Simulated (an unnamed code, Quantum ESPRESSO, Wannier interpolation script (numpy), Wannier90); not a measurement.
# Berry curvature and Hall response of Fe, part 2 of 3

Aim: the intrinsic anomalous Hall and Nernst conductivities of Fe, and how far they are converged.

Quantum ESPRESSO and Wannier90; PBE, plane waves, spinors with spin–orbit coupling; Wannier interpolation.

So far. Step 2 (Self-consistent run): The run ends ferromagnetic, in the typed pattern.

## (7) Check of the interpolation

Level of this step: PBE plane-wave DFT on spinors with spin-orbit coupling, PseudoDojo norm-conserving fully relativistic potentials; Wannier interpolation (Wannier90).

Before any sum the model is held against the path.

Contents of w.win:

```
(the same file with)
geninterp = true
```

On the command line:

```
> OMP_NUM_THREADS=1 postw90.x w > geninterp.out
```

The program printed:

```text
[excerpt: banners, tables of k-points and intermediate centres left out]
                                    SYSTEM
                                    ------
                              Lattice Vectors (Ang)
                    a_1    -1.420163   1.420163   1.420163
                    a_2     1.420163  -1.420163   1.420163
                    a_3     1.420163   1.420163  -1.420163
                   Unit Cell Volume:      11.45710  (Ang^3)
                        Reciprocal-Space Vectors (Ang^-1)
                    b_1     0.000000   2.212135   2.212135
                    b_2     2.212135   0.000000   2.212135
                    b_3     2.212135   2.212135   0.000000
 *----------------------------------------------------------------------------*
 |   Site       Fractional Coordinate          Cartesian Coordinate (Ang)     |
 +----------------------------------------------------------------------------+
 | fe   1   0.00000   0.00000   0.00000   |    0.00000   0.00000   0.00000    |
 *----------------------------------------------------------------------------*
 *-------------------------------- POSTW90 -----------------------------------*
 |  Number of Wannier Functions               :                18             |
 |  Number of electrons per state             :                 1             |
 |  Scissor shift applied to conduction bands :             0.000             |
 |  Number of valence bands                   :       not defined             |
 |  Fermi energy (eV)                         :             0.000             |
 |  Output verbosity (1=low, 5=high)          :                 1             |
 |  Timing Level (1=low, 5=high)              :                 1             |
 |  Optimisation (0=memory, 3=speed)          :                 3             |
[... cut ...]
 |  Global interpolation k-points defined     :                 F             |
 *----------------------------------------------------------------------------*
 *----------------------------------------------------------------------------*
 *------------------------Generic Band Interpolation--------------------------*
 |  Compute Properties at given k-points      :                 T             |
 |  Calculate band gradients                  :                 F             |
 |  Write data into a single file             :                 T             |
 *----------------------------------------------------------------------------*
 *---------------------------------- K-MESH ----------------------------------*
 +----------------------------------------------------------------------------+
 |                    Distance to Nearest-Neighbour Shells                    |
 |                    ------------------------------------                    |
 |          Shell             Distance (Ang^-1)          Multiplicity         |
 |          -----             -----------------          ------------         |
 +----------------------------------------------------------------------------+
 | The b-vectors are chosen automatically                                     |
 | The following shells are used:                       1                     |
 +----------------------------------------------------------------------------+
 |                        Shell   # Nearest-Neighbours                        |
 |                        -----   --------------------                        |
 |                          1              12                                 |
 +----------------------------------------------------------------------------+
 | Completeness relation is fully satisfied [Eq. (B1), PRB 56, 12847 (1997)]  |
 +----------------------------------------------------------------------------+
 |                  b_k Vectors (Ang^-1) and Weights (Ang^2)                  |
 |                  ----------------------------------------                  |
 |            No.         b_k(x)      b_k(y)      b_k(z)        w_b           |
 |            ---        --------------------------------     --------        |
 +----------------------------------------------------------------------------+
 |                           b_k Directions (Ang^-1)                          |
 |                           -----------------------                          |
 |            No.           x           y           z                         |
 |            ---        --------------------------------                     |
 +----------------------------------------------------------------------------+
 Reading restart information from file w.chk :
 written on   at 19:26:43 ... done
 *---------------------------------------------------------------------------*
 |                      Generic Band Interpolation routines                  |
 *---------------------------------------------------------------------------*
 |                                All done.                                  |
 *---------------------------------------------------------------------------*
 All done: postw90 exiting
```

Wannier model against the run's bands. Electronic bands along the path, in eV, zero at the Fermi level; # counts the bands kept:

```tsv
point	#5	#6	#7	#8	#9	#10	#11	#12
Γ	-2.29	-1.15	-1.14	-0.28	-0.25	-0.23	1.85	1.85
halfway	-1.85	-1.14	-0.62	0.06	0.13	0.21	1.06	2.80
H	0.06	0.09	0.13	2.43	2.46	2.50	10.80	10.83
halfway	-1.88	-1.31	0.05	0.24	0.84	2.61	5.85	6.98
N	-1.06	-0.95	0.35	0.50	0.51	1.70	2.11	2.79
halfway	-1.29	-1.13	-1.06	-0.92	-0.57	1.10	1.50	1.94
Γ	-2.29	-1.15	-1.14	-0.28	-0.25	-0.23	1.85	1.85
halfway	-1.24	-1.21	-1.12	-1.09	0.01	1.79	1.84	2.13
P	-1.80	-1.80	-0.92	-0.92	2.14	2.14	9.40	9.41
halfway	-1.78	-1.34	-0.59	-0.59	1.80	1.80	8.82	8.82
H	0.06	0.09	0.13	2.43	2.46	2.50	10.80	10.83
```

The same for DFT:

```tsv
point	#5	#6	#7	#8	#9	#10	#11	#12
Γ	-2.29	-1.15	-1.14	-0.28	-0.25	-0.23	1.85	1.85
H	0.06	0.10	0.13	2.43	2.47	2.50	9.71	9.75
N	-1.06	-0.95	0.37	0.51	0.54	1.70	2.11	2.77
Γ	-2.29	-1.15	-1.14	-0.28	-0.25	-0.23	1.85	1.85
P	-1.77	-1.76	-0.91	-0.91	2.17	2.17	8.57	8.60
H	0.06	0.10	0.13	2.43	2.47	2.50	9.71	9.75
```

Numbers from this step:

- miss along the path near the Fermi energy, r.m.s.: 0.0068 eV
- miss along the path near the Fermi energy, largest: 0.0381 eV

## (8) Hall conductivity by postw90

postw90 sums the same curvature point by point at zero temperature, here on a coarse mesh as a check of size and sign.

Contents of w.win:

```
(the same file with)
berry = true
berry_task = ahc
berry_kmesh = 35 35 35
berry_curv_adpt_kmesh = 3
berry_curv_adpt_kmesh_thresh = 100
fermi_energy_min = 17.3379
fermi_energy_max = 19.3379
fermi_energy_step = 0.1
```

On the command line:

```
> OMP_NUM_THREADS=1 mpirun -n 4 postw90.x w > ahc.out
```

The program printed:

```text
[excerpt: banners, tables of k-points and intermediate centres left out]
                                    SYSTEM
                                    ------
                              Lattice Vectors (Ang)
                    a_1    -1.420163   1.420163   1.420163
                    a_2     1.420163  -1.420163   1.420163
                    a_3     1.420163   1.420163  -1.420163
                   Unit Cell Volume:      11.45710  (Ang^3)
                        Reciprocal-Space Vectors (Ang^-1)
                    b_1     0.000000   2.212135   2.212135
                    b_2     2.212135   0.000000   2.212135
                    b_3     2.212135   2.212135   0.000000
 *----------------------------------------------------------------------------*
 |   Site       Fractional Coordinate          Cartesian Coordinate (Ang)     |
 +----------------------------------------------------------------------------+
 | fe   1   0.00000   0.00000   0.00000   |    0.00000   0.00000   0.00000    |
 *----------------------------------------------------------------------------*
 *-------------------------------- POSTW90 -----------------------------------*
 |  Number of Wannier Functions               :                18             |
 |  Number of electrons per state             :                 1             |
 |  Scissor shift applied to conduction bands :             0.000             |
 |  Number of valence bands                   :       not defined             |
 |  Fermi energy     :      21 steps from   17.338 to   19.338 eV             |
 |  Output verbosity (1=low, 5=high)          :                 1             |
 |  Timing Level (1=low, 5=high)              :                 1             |
 |  Optimisation (0=memory, 3=speed)          :                 3             |
[... cut ...]
 ==========  -392.1593  -392.1593     1.2478
 Fermi energy (ev):   18.3379
  Points triggering refinement:   92( 0.21%)
 AHC (S/cm)       x          y          z
 ==========  -493.1165  -493.1165    -2.7094
 Fermi energy (ev):   18.4379
  Points triggering refinement:   24( 0.06%)
 AHC (S/cm)       x          y          z
 ==========  -407.5340  -407.5340    -0.0036
 Fermi energy (ev):   18.5379
  Points triggering refinement:   16( 0.04%)
 AHC (S/cm)       x          y          z
 ==========  -444.0833  -444.0833    -0.1563
 Fermi energy (ev):   18.6379
  Points triggering refinement:   22( 0.05%)
 AHC (S/cm)       x          y          z
 ==========  -478.0401  -478.0401     0.1275
 Fermi energy (ev):   18.7379
  Points triggering refinement:   28( 0.07%)
 AHC (S/cm)       x          y          z
 ==========  -323.4474  -323.4474    -1.1668
 Fermi energy (ev):   18.8379
  Points triggering refinement:   16( 0.04%)
 AHC (S/cm)       x          y          z
 ==========  -286.3338  -286.3338     0.0154
 Fermi energy (ev):   18.9379
  Points triggering refinement:    0( 0.00%)
 AHC (S/cm)       x          y          z
 ==========  -298.3601  -298.3601    -0.0000
 Fermi energy (ev):   19.0379
  Points triggering refinement:    0( 0.00%)
 AHC (S/cm)       x          y          z
 ==========  -260.7707  -260.7707     0.0000
 Fermi energy (ev):   19.1379
  Points triggering refinement:   24( 0.06%)
 AHC (S/cm)       x          y          z
 ==========  -227.1058  -227.1058    -0.5011
 Fermi energy (ev):   19.2379
  Points triggering refinement:   68( 0.16%)
 AHC (S/cm)       x          y          z
 ==========  -286.3644  -286.3644    -0.6429
 Fermi energy (ev):   19.3379
  Points triggering refinement:   40( 0.09%)
 AHC (S/cm)       x          y          z
 ==========  -159.3861  -159.3861    -0.2688
 All done: postw90 exiting
```

T = 0 K, mesh [35, 35, 35]. Table of anomalous Hall conductivity by shift of the Fermi energy, zero at the Fermi energy typed for the model:

```tsv
shift of the Fermi energy (eV)	yz = zx (S/cm)	xy (S/cm)
-1.000	-621	-21
-0.900	157	12.3
-0.800	178	6.7
-0.700	150	0.4
-0.600	-2.6	6.8
-0.500	-128	-6.5
-0.400	-265	-1.6
-0.300	-497	-1.9
-0.200	-340	0.4
-0.100	-392	1.2
0.000	-493	-2.7
0.100	-408	0
0.200	-444	-0.2
0.300	-478	0.1
0.400	-323	-1.2
0.500	-286	0
0.600	-298	0
0.700	-261	0
0.800	-227	-0.5
0.900	-286	-0.6
1.000	-159	-0.3
```

The scan is centred on the Fermi energy typed for the model. At zero temperature and on this coarse mesh it is a rough check: at zero shift it gives (-493, -493, -3) S/cm, and the dense sum at 300 K, made further on, gives (-561, -561, 0).

## (9) Orbital magnetisation by postw90

The orbital magnetisation comes from the same model with one more set of matrix elements.

Contents of w.win:

```
(the same file with)
berry = true
berry_task = morb
berry_kmesh = 42 42 42
fermi_energy = 18.3379
```

On the command line:

```
> OMP_NUM_THREADS=1 mpirun -n 4 postw90.x w > morb.out
```

The program printed:

```text
[excerpt: banners, tables of k-points and intermediate centres left out]
                                    SYSTEM
                                    ------
                              Lattice Vectors (Ang)
                    a_1    -1.420163   1.420163   1.420163
                    a_2     1.420163  -1.420163   1.420163
                    a_3     1.420163   1.420163  -1.420163
                   Unit Cell Volume:      11.45710  (Ang^3)
                        Reciprocal-Space Vectors (Ang^-1)
                    b_1     0.000000   2.212135   2.212135
                    b_2     2.212135   0.000000   2.212135
                    b_3     2.212135   2.212135   0.000000
 *----------------------------------------------------------------------------*
 |   Site       Fractional Coordinate          Cartesian Coordinate (Ang)     |
 +----------------------------------------------------------------------------+
 | fe   1   0.00000   0.00000   0.00000   |    0.00000   0.00000   0.00000    |
 *----------------------------------------------------------------------------*
 *-------------------------------- POSTW90 -----------------------------------*
 |  Number of Wannier Functions               :                18             |
 |  Number of electrons per state             :                 1             |
 |  Scissor shift applied to conduction bands :             0.000             |
 |  Number of valence bands                   :       not defined             |
 |  Fermi energy (eV)                         :            18.338             |
 |  Output verbosity (1=low, 5=high)          :                 1             |
 |  Timing Level (1=low, 5=high)              :                 1             |
 |  Optimisation (0=memory, 3=speed)          :                 3             |
[... cut ...]
 |  Upper eigenvalue for optical responses    :            22.007             |
 |  Using global smearing parameters                                          |
 |  Grid size                                 :    42 x  42 x  42             |
 |  Adaptive refinement                       :              none             |
 *----------------------------------------------------------------------------*
 *---------------------------------- K-MESH ----------------------------------*
 +----------------------------------------------------------------------------+
 |                    Distance to Nearest-Neighbour Shells                    |
 |                    ------------------------------------                    |
 |          Shell             Distance (Ang^-1)          Multiplicity         |
 |          -----             -----------------          ------------         |
 +----------------------------------------------------------------------------+
 | The b-vectors are chosen automatically                                     |
 | The following shells are used:                       1                     |
 +----------------------------------------------------------------------------+
 |                        Shell   # Nearest-Neighbours                        |
 |                        -----   --------------------                        |
 |                          1              12                                 |
 +----------------------------------------------------------------------------+
 | Completeness relation is fully satisfied [Eq. (B1), PRB 56, 12847 (1997)]  |
 +----------------------------------------------------------------------------+
 |                  b_k Vectors (Ang^-1) and Weights (Ang^2)                  |
 |                  ----------------------------------------                  |
 |            No.         b_k(x)      b_k(y)      b_k(z)        w_b           |
 |            ---        --------------------------------     --------        |
 +----------------------------------------------------------------------------+
 |                           b_k Directions (Ang^-1)                          |
 |                           -----------------------                          |
 |            No.           x           y           z                         |
 |            ---        --------------------------------                     |
 +----------------------------------------------------------------------------+
 Reading restart information from file w.chk :
 written on   at 19:26:43 ... done
 Reading overlaps from w.mmn in get_AA_R
 Reading overlaps from w.mmn in get_BB_R
 Reading uHu overlaps from w.uHu in get_CC_R
 Properties calculated in module  b e r r y
   * Orbital magnetization
 Interpolation grid: 42 42 42
 Fermi energy (ev) =   18.337900
 M_orb (bohr magn/cell)        x          y          z
 ======================     -0.0461728660    -0.0461728660    -0.0000000003
 All done: postw90 exiting
```

M_orb = (-0.0462, -0.0462, 0.0000) μB a cell, in postw90's sign (it counts the electron's negative charge, so orbital angular momentum parallel to the spin gives a negative number along the spin axis). The atom-centred orbital moment of the model is 0.055 μB; the modern theory also counts itinerant currents.

[end of part 2 of 3]

[Logs and program files are shortened in this print: banners, set-up blocks, solver, clock and traceback lines can be left out without a mark of their own.]

[Logs are printed without paths, hosts, clocks, repeated set-up lines and the standing remarks that a program may print on its own settings, such as how far it seeks lower states.]

[Hosts, paths, dates, database ids (printed as entryN), source tags and the programs' standing remarks are cut or masked in the printed files.]

[Where a cell is said to come from a database of computed structures, the database is the Materials Project.]

[Lattice constants of own cells that a recipe calls measured were typed without a cited source.]

[This study's Quantum ESPRESSO runs used version 7.5.]
